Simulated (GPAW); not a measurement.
**AgCl (Chlorargyrite): dielectric function**

What do local fields and a kernel do to the response of AgCl (Chlorargyrite)?

Program: GPAW 26.7.0. Level of theory: LDA and many-body steps on it, plane waves. Results are calculated unless marked as measured.

The database entry behind the starting cell differs from later determinations by our own check (an axis about 1.4 % short against later determinations), so it need not match the best structure at ambient conditions.

**1. Set-up**

Symmetry: Fm-3m, No. 225, cubic system. The conventional cell has a = 5.470 Å, b = 5.470 Å, c = 5.470 Å, α = 90.00°, β = 90.00°, γ = 90.00°. Nearest to Ag lie 6 Cl at 2.74 Å. Nearest to Cl lie 6 Ag at 2.74 Å. Farther neighbours and most contacts between anions are not listed.

Coordinates:

```cif
data_structure
_symmetry_space_group_name_H-M 'P 1'
_symmetry_Int_Tables_number 1
_cell_length_a 3.8679
_cell_length_b 3.8679
_cell_length_c 3.8679
_cell_angle_alpha 60.000
_cell_angle_beta 60.000
_cell_angle_gamma 60.000
_cell_volume 40.92
loop_
_atom_site_label
_atom_site_type_symbol
_atom_site_fract_x
_atom_site_fract_y
_atom_site_fract_z
_atom_site_occupancy
Ag1 Ag 0.00000 0.00000 0.00000 1
Cl2 Cl 0.50000 0.50000 0.50000 1
```

The cell and positions come from the Crystallography Open Database and are kept as given unless a step says otherwise.

**2. Empty states on the mesh, 10×10×10 mesh, 54 bands**

This step: GPAW 26.7.0; DFT, LDA, plane waves, PAW.

The sums over transitions need many empty states on a uniform mesh; this step solves for them.

run.py

```python
import json
import numpy as np
from gpaw.mpi import world
from gpaw import GPAW

calc = GPAW('gs.gpw').fixed_density(kpts={'size': (10, 10, 10), 'gamma': True},
    nbands=63,
    convergence={'bands': 54},
    txt='nscf.txt')
calc.write('full.gpw', mode='all')
res = {}
kpts = calc.get_ibz_k_points()
res['kpts'] = kpts
res['eigenvalues'] = [calc.get_eigenvalues(kpt=k) for k in range(len(kpts))]
res['n_electrons'] = calc.get_number_of_electrons()

if world.rank == 0:
    with open('result.json', 'w') as f:
        json.dump(res, f, default=lambda x: x.tolist())
```

Launch:

```sh
$ mpirun -n 4 gpaw python run.py
```

Numbers of over 12 decimals in the logs are rounded to 6 here.

Output:

```text
Diagonalizing LCAO Hamiltonian
Converting LCAO to pw mode
convergence criteria:
- Maximum integral of absolute [eigenst]ate change: 4e-08 eV^2 / valence electron
maximum number of iterations: 100

SCF iterations
|iter     |     time |      energy | eigst |  dens |
|iter:   1|  |             | +3.71 |       |
|iter:   2|  |             | +2.44 |       |
|iter:   3|  |             | +1.02 |       |
[...]
|iter:   9|  |             | -6.47 |       |
|iter:  10|  |             | -7.12 |       |
|iter:  11|  |             | -7.65c|       |
SCF steps: 11
  __  _  _
 | _ |_)|_||  |
 |__||  | ||/\| - 26.7.0

Input parameters:
  mode=PW(ecut=450.000000),
  convergence={'bands': 54},
  gpts=array([20, 20, 20]),
  kpts=MonkhorstPack(size=(10, 10, 10), gamma=True),
  maxiter=100,
  nbands=63,
  occupations=Occupations(name='fermi-dirac', width=0.001, fixmagmom=False),
  parallel={},
  xc=XC(name='LDA')
# Writing to full.gpw (mode='all')
  [... matrices ...]

timing:  # [seconds]
  Total: 0.046  # ━━━━━━━━━━━━━━━━━━━━━━━━━━━━━━━━━━━━━━━━━━━━━━━━━━━━━━━━━━━
```

It took 8.8 s on 4 MPI ranks of Intel Xeon 6975P-C (Granite Rapids), shared host; peak memory 0.72 GiB.

This step gave:

| Item | Value |
| --- | --- |
| gap | 0.5973 eV |
| k of the valence top | 0.5, 0.5, 0.5 |
| k of the conduction bottom | 0, 0, 0 |
| least direct gap | 3.013 eV |
| k points computed | 47 |
| lowest point of the top converged band, above the valence top | 48.70 eV |

On this mesh the gap is 0.597 eV.

**3. RPA response**

The response function is computed on a frequency grid, with local fields up to the given cutoff.

This step: linear response, RPA, on LDA, plane waves, PAW.

run.py

```python
import json
import numpy as np
from gpaw.mpi import world
from gpaw.response.df import DielectricFunction

df = DielectricFunction('full.gpw',
    ecut=50,
    nbands=54,
    eta=0.2,
    frequencies={'type': 'nonlinear', 'domega0': 0.05, 'omega2': 10.0},
    intraband=False,
    txt='df.txt')
res = {'optical': {}, 'eels': []}
for d in 'x':
    y0, y = df.get_dielectric_function(direction=d, xc='RPA', filename=None)
    res['optical'][d] = [y0.real, y0.imag, y.real, y.imag]
res['w'] = df.get_frequencies()
for q_c in [[0.1, 0, 0], [0.2, 0, 0], [0.5, 0, 0], [0.8, 0, 0], [1.2, 0, 0]]:
    res['eels'].append(df.get_eels_spectrum(q_c=q_c, xc='RPA', filename=None))

if world.rank == 0:
    with open('result.json', 'w') as f:
        json.dump(res, f, default=lambda x: x.tolist())
```

Launch:

```sh
$ mpirun -n 4 gpaw python run.py
```

Output:

```text
Using integrator: PointIntegrator
NonLinearFrequencyDescriptor(from 0.000 to 108.559 eV, 396 points)
Nonperiodic BCs:  [False False False]
Using integrator: PointIntegrator
NonLinearFrequencyDescriptor(from 0.000 to 108.559 eV, 396 points)
Nonperiodic BCs:  [False False False]

Calculating chi0 body with:
    Ground state adapter containing:
    Number of spins: 1
    Number of kpoints: 1000
    Number of irreducible kpoints: 47
    Number of completely occupied states: 12
    Number of partially occupied states: 12
    Occupied states memory: 1.46484375 M / cpu

    Linear response parametrization:
    q_c: [0.0, 0.0, 0.0]
    Number of frequency points: 396
    Planewave cutoff: 50.0
    Number of bands: 54
    Number of planewaves: 27
    Broadening (eta): 0.2
    comm.size: 4
    kncomm.size: 4
    blockcomm.size: 1

    Memory estimate of potentially large arrays:
        chi0_wGG: 4.404968 M / cpu
Integrating chi0 body.

Symmetries of q_c:
    Direct symmetries (Uq -> q): 48
    Indirect symmetries (TUq -> q): 0
In total 48 allowed symmetries.

  [... matrices ...]
47 groups of equivalent kpoints. 95.3% reduction.

Integral kind: spectral function

Calculating chi0 optical extensions with:
    Ground state adapter containing:
    Number of spins: 1
    Number of kpoints: 1000
    Number of irreducible kpoints: 47
    Number of completely occupied states: 12
    Number of partially occupied states: 12
    Occupied states memory: 1.46484375 M / cpu

    Linear response parametrization:
    Number of frequency points: 396
    Planewave cutoff: 50.0
    Number of bands: 54
    Number of planewaves: 27
    Broadening (eta): 0.2
Integrating chi0 head and wings.

Symmetries of q_c:
    Direct symmetries (Uq -> q): 48
    Indirect symmetries (TUq -> q): 0
In total 48 allowed symmetries.

  [... matrices ...]
47 groups of equivalent kpoints. 95.3% reduction.

Integral kind: spectral function wings

Calculating chi0 body with:
    Ground state adapter containing:
    Number of spins: 1
    Number of kpoints: 1000
    Number of irreducible kpoints: 47
    Number of completely occupied states: 12
    Number of partially occupied states: 12
    Occupied states memory: 1.46484375 M / cpu

    Linear response parametrization:
    q_c: [0.1, 0.0, 0.0]
    Number of frequency points: 396
    Planewave cutoff: 50.0
    Number of bands: 54
    Number of planewaves: 27
    Broadening (eta): 0.2
    comm.size: 4
    kncomm.size: 4
    blockcomm.size: 1

    Memory estimate of potentially large arrays:
        chi0_wGG: 4.404968 M / cpu
Integrating chi0 body.

Symmetries of q_c:
    Direct symmetries (Uq -> q): 6
    Indirect symmetries (TUq -> q): 0
In total 6 allowed symmetries.

  [... matrices ...]
220 groups of equivalent kpoints. 78.0% reduction.

Integral kind: spectral function

[... 4 further calls ...]
```

Wall time 12 s (4 MPI ranks); peak memory 1.1 GiB.

This step gave:

* ε at zero frequency: 5.368
* the same without local fields: 5.723

The static value is 5.37.

The ε₂ has structure finer than the step of the table below, so its rows give means over 2 eV, whole bins alone (the curve runs from 0 to 39.8 eV). Peaks (eV: height): xx, no local fields 4.6: 7.78, 8.2: 5.34; xx, local fields 4.6: 7.54, 8.2: 4.33.

RPA, broadening 0.2 eV. Table of ε₂ by photon energy; means over each step:

| photon energy (eV) | xx, no local fields | xx, local fields |
| --- | --- | --- |
| 2 | 0.440 | 0.444 |
| 4 | 5.09 | 5.06 |
| 6 | 4.46 | 4.11 |
| 8 | 4.51 | 3.68 |
| 10 | 3.62 | 2.88 |
| 12 | 2.59 | 1.99 |
| 14 | 1.30 | 1.34 |
| 16 | 1.02 | 0.863 |
| 18 | 0.923 | 0.655 |
| 20 | 0.726 | 0.748 |
| 22 | 0.446 | 0.617 |
| 24 | 0.348 | 0.495 |
| 26 | 0.341 | 0.429 |
| 28 | 0.295 | 0.450 |
| 30 | 0.274 | 0.429 |
| 32 | 0.252 | 0.263 |
| 34 | 0.218 | 0.190 |
| 36 | 0.156 | 0.139 |
| 38 | 0.115 | 0.118 |

The loss function, xx has structure finer than the step of the table below, so its rows give means over 2 eV, whole bins alone (the curve runs from 0 to 39.8 eV). Peaks (eV: height): 16.8: 1.35, 22.4: 1.10, 30.4: 1.01.

Optical limit, local fields. The loss function, xx by energy loss; means over each step:

| energy loss (eV) | loss function, xx |
| --- | --- |
| 2 | 0.00865 |
| 4 | 0.0727 |
| 6 | 0.213 |
| 8 | 0.223 |
| 10 | 0.351 |
| 12 | 0.496 |
| 14 | 0.772 |
| 16 | 1.12 |
| 18 | 0.998 |
| 20 | 0.803 |
| 22 | 1.05 |
| 24 | 0.890 |
| 26 | 0.797 |
| 28 | 0.756 |
| 30 | 0.904 |
| 32 | 0.723 |
| 34 | 0.500 |
| 36 | 0.309 |
| 38 | 0.234 |

The -Im 1/eps(q) has structure finer than the step of the table below, so its rows give means over 2 eV, whole bins alone (the curve runs from 0 to 39.8 eV). Peaks (eV: height): q = 0.199 1/A 16.8: 1.13, 22.2: 0.980, 30.6: 0.942; q = 0.398 1/A 16.8: 0.968, 21.8: 0.984, 25.6: 0.912; q = 0.995 1/A 13.8: 0.572, 22.6: 0.986, 24.8: 1.10; q = 1.592 1/A 14.0: 0.395, 32.0: 0.751; q = 2.387 1/A 30.6: 0.471, 34.0: 0.531.

RPA, local fields; q along the first reciprocal vector. Table of -Im 1/eps(q) by energy loss; means over each step:

| energy loss (eV) | q = 0.199 1/A | q = 0.398 1/A | q = 0.995 1/A | q = 1.592 1/A | q = 2.387 1/A |
| --- | --- | --- | --- | --- | --- |
| 2 | 0.00669 | 0.00501 | 0.00267 | 0.00188 | 0.00162 |
| 4 | 0.0660 | 0.0522 | 0.0159 | 0.0131 | 0.0145 |
| 6 | 0.194 | 0.163 | 0.0652 | 0.0566 | 0.0677 |
| 8 | 0.205 | 0.187 | 0.121 | 0.0937 | 0.0743 |
| 10 | 0.332 | 0.319 | 0.238 | 0.163 | 0.0818 |
| 12 | 0.488 | 0.506 | 0.437 | 0.231 | 0.0937 |
| 14 | 0.691 | 0.669 | 0.512 | 0.327 | 0.126 |
| 16 | 0.952 | 0.856 | 0.470 | 0.224 | 0.0987 |
| 18 | 0.833 | 0.777 | 0.554 | 0.313 | 0.121 |
| 20 | 0.721 | 0.721 | 0.639 | 0.391 | 0.169 |
| 22 | 0.914 | 0.953 | 0.881 | 0.501 | 0.189 |
| 24 | 0.803 | 0.828 | 0.923 | 0.631 | 0.259 |
| 26 | 0.787 | 0.838 | 0.939 | 0.673 | 0.260 |
| 28 | 0.748 | 0.757 | 0.769 | 0.702 | 0.307 |
| 30 | 0.860 | 0.791 | 0.726 | 0.707 | 0.397 |
| 32 | 0.800 | 0.771 | 0.641 | 0.695 | 0.417 |
| 34 | 0.661 | 0.625 | 0.516 | 0.552 | 0.491 |
| 36 | 0.519 | 0.536 | 0.500 | 0.453 | 0.427 |
| 38 | 0.416 | 0.432 | 0.421 | 0.384 | 0.362 |

**4. ALDA response**

This step: linear response, ALDA, on LDA, plane waves, PAW.

Changes to run.py since step 3:

```diff
@@ -14,7 +14,7 @@
 for d in 'x':
-    y0, y = df.get_dielectric_function(direction=d, xc='RPA', filename=None)
+    y0, y = df.get_dielectric_function(direction=d, xc='ALDA', filename=None)
     res['optical'][d] = [y0.real, y0.imag, y.real, y.imag]
 res['w'] = df.get_frequencies()
-for q_c in [[0.1, 0, 0], [0.2, 0, 0], [0.5, 0, 0], [0.8, 0, 0], [1.2, 0, 0]]:
-    res['eels'].append(df.get_eels_spectrum(q_c=q_c, xc='RPA', filename=None))
+for q_c in [[0.5, 0, 0]]:
+    res['eels'].append(df.get_eels_spectrum(q_c=q_c, xc='ALDA', filename=None))
```

Launch:

```sh
$ mpirun -n 4 gpaw python run.py
```

Output:

```text
Using integrator: PointIntegrator
NonLinearFrequencyDescriptor(from 0.000 to 108.559 eV, 396 points)
Nonperiodic BCs:  [False False False]
Using integrator: PointIntegrator
NonLinearFrequencyDescriptor(from 0.000 to 108.559 eV, 396 points)
Nonperiodic BCs:  [False False False]

Calculating chi0 body with:
    Ground state adapter containing:
    Number of spins: 1
    Number of kpoints: 1000
    Number of irreducible kpoints: 47
    Number of completely occupied states: 12
    Number of partially occupied states: 12
    Occupied states memory: 1.46484375 M / cpu

    Linear response parametrization:
    q_c: [0.0, 0.0, 0.0]
    Number of frequency points: 396
    Planewave cutoff: 50.0
    Number of bands: 54
    Number of planewaves: 27
    Broadening (eta): 0.2
    comm.size: 4
    kncomm.size: 4
    blockcomm.size: 1

    Memory estimate of potentially large arrays:
        chi0_wGG: 4.404968 M / cpu
Integrating chi0 body.

Symmetries of q_c:
    Direct symmetries (Uq -> q): 48
    Indirect symmetries (TUq -> q): 0
In total 48 allowed symmetries.

  [... matrices ...]
47 groups of equivalent kpoints. 95.3% reduction.

Integral kind: spectral function

Calculating chi0 optical extensions with:
    Ground state adapter containing:
    Number of spins: 1
    Number of kpoints: 1000
    Number of irreducible kpoints: 47
    Number of completely occupied states: 12
    Number of partially occupied states: 12
    Occupied states memory: 1.46484375 M / cpu

    Linear response parametrization:
    Number of frequency points: 396
    Planewave cutoff: 50.0
    Number of bands: 54
    Number of planewaves: 27
    Broadening (eta): 0.2
Integrating chi0 head and wings.

Symmetries of q_c:
    Direct symmetries (Uq -> q): 48
    Indirect symmetries (TUq -> q): 0
[...]
(0,0)   1.00000000  0.99999920  yes
      (1,-1)  0.00000000  0.00000000  yes
      (1,0)   0.00000000  0.00000000  yes
[...]
In total: 1.000000 of the surface norm square is covered on average
      In total: 1.000000 of the surface norm square could be covered on average

    RSHE of atom 1
      (l,m)   max weight  avg weight  included
[...]
In total: 1.000000 of the surface norm square is covered on average
      In total: 1.000000 of the surface norm square could be covered on average

  [... matrices ...]

Calculating chi0 body with:
    Ground state adapter containing:
    Number of spins: 1
    Number of kpoints: 1000
    Number of irreducible kpoints: 47
    Number of completely occupied states: 12
    Number of partially occupied states: 12
    Occupied states memory: 1.46484375 M / cpu

    Linear response parametrization:
    q_c: [0.5, 0.0, 0.0]
    Number of frequency points: 396
    Planewave cutoff: 50.0
    Number of bands: 54
    Number of planewaves: 34
    Broadening (eta): 0.2
    comm.size: 4
    kncomm.size: 4
    blockcomm.size: 1

    Memory estimate of potentially large arrays:
        chi0_wGG: 6.985107421875 M / cpu
Integrating chi0 body.

Symmetries of q_c:
    Direct symmetries (Uq -> q): 12
    Indirect symmetries (TUq -> q): 0
In total 12 allowed symmetries.

  [... matrices ...]
116 groups of equivalent kpoints. 88.4% reduction.

Integral kind: spectral function

Calculating ALDA kernel
Calculating f(G)
    Calculating PAW corrections

    RSHE of atom 0
      (l,m)   max weight  avg weight  included
[...]
[... further lines of this kind ...]
      In total: 1.000000 of the surface norm square is covered on average
      In total: 1.000000 of the surface norm square could be covered on average

    RSHE of atom 1
      (l,m)   max weight  avg weight  included
[...]
(4,-2)  0.00000000  0.00000000  yes
      (4,-1)  0.00000000  0.00000000  yes
      In total: 1.000000 of the surface norm square is covered on average
      In total: 1.000000 of the surface norm square could be covered on average
```

Elapsed: 6.1 s, on 4 MPI ranks; peak memory 1 GiB.

This step gave:

- ε at zero frequency: 5.460
- the same without local fields: 5.723

The static value is 5.46.

**5. RPA response, local-field cutoff (10×10×10 mesh, 54 bands, screening to 5 eV, broadening 0.2 eV)**

This step: linear response, RPA, on LDA, plane waves, PAW.

Changes to run.py since step 4:

```diff
@@ -6,3 +6,3 @@
 df = DielectricFunction('full.gpw',
-    ecut=50,
+    ecut=5,
     nbands=54,
@@ -14,3 +14,3 @@
 for d in 'x':
-    y0, y = df.get_dielectric_function(direction=d, xc='ALDA', filename=None)
+    y0, y = df.get_dielectric_function(direction=d, xc='RPA', filename=None)
     res['optical'][d] = [y0.real, y0.imag, y.real, y.imag]
@@ -18,3 +18,3 @@
 for q_c in [[0.5, 0, 0]]:
-    res['eels'].append(df.get_eels_spectrum(q_c=q_c, xc='ALDA', filename=None))
+    res['eels'].append(df.get_eels_spectrum(q_c=q_c, xc='RPA', filename=None))
```

Launch:

```sh
$ mpirun -n 4 gpaw python run.py
```

Output:

```text
Using integrator: PointIntegrator
NonLinearFrequencyDescriptor(from 0.000 to 108.559 eV, 396 points)
Nonperiodic BCs:  [False False False]
Using integrator: PointIntegrator
NonLinearFrequencyDescriptor(from 0.000 to 108.559 eV, 396 points)
Nonperiodic BCs:  [False False False]

Calculating chi0 body with:
    Ground state adapter containing:
    Number of spins: 1
    Number of kpoints: 1000
    Number of irreducible kpoints: 47
    Number of completely occupied states: 12
    Number of partially occupied states: 12
    Occupied states memory: 1.46484375 M / cpu

    Linear response parametrization:
    q_c: [0.0, 0.0, 0.0]
    Number of frequency points: 396
    Planewave cutoff: 5.0
    Number of bands: 54
    Number of planewaves: 1
    Broadening (eta): 0.2
    comm.size: 4
    kncomm.size: 4
    blockcomm.size: 1

    Memory estimate of potentially large arrays:
        chi0_wGG: 0.00604248 M / cpu
Integrating chi0 body.

Symmetries of q_c:
    Direct symmetries (Uq -> q): 48
    Indirect symmetries (TUq -> q): 0
In total 48 allowed symmetries.

  [... matrices ...]
47 groups of equivalent kpoints. 95.3% reduction.

Integral kind: spectral function

Calculating chi0 optical extensions with:
    Ground state adapter containing:
    Number of spins: 1
    Number of kpoints: 1000
    Number of irreducible kpoints: 47
    Number of completely occupied states: 12
    Number of partially occupied states: 12
    Occupied states memory: 1.46484375 M / cpu

    Linear response parametrization:
    Number of frequency points: 396
    Planewave cutoff: 5.0
    Number of bands: 54
    Number of planewaves: 1
    Broadening (eta): 0.2
Integrating chi0 head and wings.

Symmetries of q_c:
    Direct symmetries (Uq -> q): 48
    Indirect symmetries (TUq -> q): 0
In total 48 allowed symmetries.

  [... matrices ...]
47 groups of equivalent kpoints. 95.3% reduction.

Integral kind: spectral function wings

Calculating chi0 body with:
    Ground state adapter containing:
    Number of spins: 1
    Number of kpoints: 1000
    Number of irreducible kpoints: 47
    Number of completely occupied states: 12
    Number of partially occupied states: 12
    Occupied states memory: 1.46484375 M / cpu

    Linear response parametrization:
    q_c: [0.5, 0.0, 0.0]
    Number of frequency points: 396
    Planewave cutoff: 5.0
    Number of bands: 54
    Number of planewaves: 2
    Broadening (eta): 0.2
    comm.size: 4
    kncomm.size: 4
    blockcomm.size: 1

    Memory estimate of potentially large arrays:
        chi0_wGG: 0.024169921875 M / cpu
Integrating chi0 body.

Symmetries of q_c:
    Direct symmetries (Uq -> q): 12
    Indirect symmetries (TUq -> q): 0
In total 12 allowed symmetries.

  [... matrices ...]
116 groups of equivalent kpoints. 88.4% reduction.

Integral kind: spectral function
```

It took 5 s on 4 MPI ranks; peak memory 1 GiB.

Numbers from this step:

| Property | Result |
| --- | --- |
| ε at zero frequency | 5.723 |
| the same without local fields | 5.723 |

The static value is 5.72.

RPA, broadening 0.2 eV. Table of ε₂ by photon energy; read off at these points:

| photon energy (eV) | xx, no local fields | xx, local fields |
| --- | --- | --- |
| 0.0 | 0 | 0 |
| 1.0 | 0.0734 | 0.0734 |
| 2.0 | 0.231 | 0.231 |
| 3.0 | 2.17 | 2.17 |
| 4.0 | 5.08 | 5.08 |
| 4.6 | 7.78 | 7.78 |
| 5.0 | 6.78 | 6.78 |
| 6.0 | 4.64 | 4.64 |
| 7.0 | 3.52 | 3.52 |
| 8.0 | 5.25 | 5.25 |
| 8.2 | 5.34 | 5.34 |
| 9.0 | 4.43 | 4.43 |
| 10.0 | 4.13 | 4.13 |
| 11.0 | 2.49 | 2.49 |
| 12.0 | 2.99 | 2.99 |
| 13.0 | 1.94 | 1.94 |
| 14.0 | 1.32 | 1.32 |
| 15.0 | 1.12 | 1.12 |
| 16.0 | 1.02 | 1.02 |
| 17.0 | 0.832 | 0.832 |
| 18.0 | 0.964 | 0.964 |
| 19.0 | 0.926 | 0.926 |
| 20.0 | 0.740 | 0.740 |
| 21.0 | 0.504 | 0.504 |
| 22.0 | 0.463 | 0.463 |
| 23.0 | 0.363 | 0.363 |
| 24.0 | 0.360 | 0.360 |
| 25.0 | 0.374 | 0.374 |
| 26.0 | 0.328 | 0.328 |
| 27.0 | 0.348 | 0.348 |
| 28.0 | 0.292 | 0.292 |
| 29.0 | 0.266 | 0.266 |
| 30.0 | 0.270 | 0.270 |
| 31.0 | 0.267 | 0.267 |
| 32.0 | 0.259 | 0.259 |
| 33.0 | 0.240 | 0.240 |
| 34.0 | 0.213 | 0.213 |
| 35.0 | 0.192 | 0.192 |
| 36.0 | 0.146 | 0.146 |
| 37.0 | 0.130 | 0.130 |
| 38.0 | 0.110 | 0.110 |
| 39.0 | 0.104 | 0.104 |

**6. RPA response, fewer bands (10×10×10 mesh, 17 bands, screening to 50 eV, broadening 0.2 eV)**

Changes to run.py since step 5:

```diff
@@ -6,4 +6,4 @@
 df = DielectricFunction('full.gpw',
-    ecut=5,
-    nbands=54,
+    ecut=50,
+    nbands=17,
     eta=0.2,
@@ -17,3 +17,3 @@
 res['w'] = df.get_frequencies()
-for q_c in [[0.5, 0, 0]]:
+for q_c in []:
     res['eels'].append(df.get_eels_spectrum(q_c=q_c, xc='RPA', filename=None))
```

Launch:

```sh
$ mpirun -n 4 gpaw python run.py
```

Output:

```text
Using integrator: PointIntegrator
NonLinearFrequencyDescriptor(from 0.000 to 67.039 eV, 356 points)
Nonperiodic BCs:  [False False False]
Using integrator: PointIntegrator
NonLinearFrequencyDescriptor(from 0.000 to 67.039 eV, 356 points)
Nonperiodic BCs:  [False False False]

Calculating chi0 body with:
    Ground state adapter containing:
    Number of spins: 1
    Number of kpoints: 1000
    Number of irreducible kpoints: 47
    Number of completely occupied states: 12
    Number of partially occupied states: 12
    Occupied states memory: 1.46484375 M / cpu

[...]
Ground state adapter containing:
    Number of spins: 1
    Number of kpoints: 1000
    Number of irreducible kpoints: 47
    Number of completely occupied states: 12
    Number of partially occupied states: 12
    Occupied states memory: 1.46484375 M / cpu

    Linear response parametrization:
    Number of frequency points: 356
    Planewave cutoff: 50.0
    Number of bands: 17
    Number of planewaves: 27
    Broadening (eta): 0.2
Integrating chi0 head and wings.

Symmetries of q_c:
    Direct symmetries (Uq -> q): 48
    Indirect symmetries (TUq -> q): 0
In total 48 allowed symmetries.

  [... matrices ...]
47 groups of equivalent kpoints. 95.3% reduction.

Integral kind: spectral function wings
```

It took 3.7 s on 4 MPI ranks; peak memory 0.56 GiB; 13 s of CPU time.

This step gave:

```yaml
eps_at_zero_frequency: 5.143
the_same_without_local_fields: 5.412
```

[end of part 1 of 2]

[Paths, hosts, dates, memory and timing lines, banners, echoed tables and standing remarks are left out of the program output.]

[Logs are printed without paths, hosts, clocks, repeated set-up lines and the standing remarks that a program may print on its own settings, such as how far it seeks lower states.]

[Runs of the session that timed out or met a known fault of the program may be left out.]

[Hosts, paths, dates, database ids (printed as entryN), source tags and the programs' standing remarks are cut or masked in the printed files.]
